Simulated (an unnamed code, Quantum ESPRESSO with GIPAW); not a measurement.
# From a shielding tensor to span, skew and asymmetry: 13C in RbBC4N4

A GIPAW calculation (PBE, plane-wave PAW, Quantum ESPRESSO with GIPAW in a patched development version; no macroscopic shape term) gives this shielding tensor, in ppm and Cartesian axes, for one C site of RbBC4N4 (atom 11; CNB; site symmetry 1):

```
     -3.36     -115.67      -91.95
   -117.98       81.86      134.25
    -91.71      132.56       21.21
```

The cell is the I4_1/a form of a database entry, atoms relaxed, static and at 0 K.

Shifts follow from reference lines fitted to measured solids with this functional and these files. 13C: δ = (172.7 − σ) / 1.041, zero at TMS, fitted to 5 measured values, from C, C3H4O4 and SiC, with a scatter of 1.3 ppm r.m.s., with σ taken with the shape term of a sphere (6.3 ppm here). Kinds of site that fitted badly were split off after the misses were seen, so the scatter is that of the points kept.

**Task.** Find the isotropic shielding, the principal values, span and skew, and the reduced anisotropy and asymmetry, and turn them into shifts.

1. The isotropic value is a third of the trace: (-3.36 + 81.86 + 21.21) / 3 = 33.2 ppm.

2. Line positions depend to first order on the symmetric part alone, (σ + σᵀ)/2. The antisymmetric part, at most 1.2 ppm here, drops out. Less the isotropic value, the symmetric part is

```
    -36.60     -116.82      -91.83
   -116.82       48.62      133.40
    -91.83      133.40      -12.03
```

3. For this traceless matrix D, let p = tr(D²)/6 = 13934 and q = det(D)/2 = 1644584. With φ = arccos(q / p^(3/2)) / 3 = 0.30°, the eigenvalues are 2√p cos(φ + 120°·m): 236.1, -117.0 and -119.1. So σ11 = -85.9, σ22 = -83.7 and σ33 = 269.3 ppm.

4. Span Ω = σ33 − σ11 = 355.2 ppm. Skew κ = 3(σ_iso − σ22)/Ω = 0.99.

5. In the Haeberlen order, zz is the value farthest from σ_iso (269.3), yy the nearest (-83.7). The reduced anisotropy is σ_zz − σ_iso = 236.1 ppm and η = (σ_yy − σ_xx)/(σ_zz − σ_iso) = 0.01.

6. On the shift scale δ = (172.7 − σ − 6.3) / 1.041: δ_iso = 127.9 ppm, δ11 = 242.3, δ22 = 240.2, δ33 = -98.9 ppm. From the shielding alone, a static powder pattern of a rigid site has its edges at δ11 and δ33 and its peak at δ22. The line's scatter, 1.3 ppm, is the least error to expect on δ_iso. The slope was fitted to isotropic values, so its use on principal values is an assumption. The sphere's term is a rough estimate taken as isotropic; its anisotropy can move the principal values by a few ppm, most in hexagonal and trigonal cells, where this build's susceptibility is unreliable.

Measured cost of this study's runs, whether or not they are used above (PBE, RbBC4N4, 20 atoms, k-mesh 4×4×4, cutoff 55 Ry), all on 8 MPI ranks of Arm Neoverse V2, shared host:

| program | run | wall time |
| --- | --- | --- |
| Quantum ESPRESSO | SCF | 1.7 min |
| Quantum ESPRESSO's gipaw.x | NMR shieldings | 15 min |

Each time is that of one step. Some steps read the files of earlier runs, which need not all be listed here.

[Banner, clock, file and message-heading lines were taken out of the pw.x and gipaw.x logs.]

[Logs are printed without paths, hosts, clocks, repeated set-up lines and the standing remarks that a program may print on its own settings, such as how far it seeks lower states.]

[Hosts, paths, dates, database ids (printed as entryN), source tags and the programs' standing remarks are cut or masked in the printed files.]

[This study's Quantum ESPRESSO runs used a patched development version (8.0dev).]
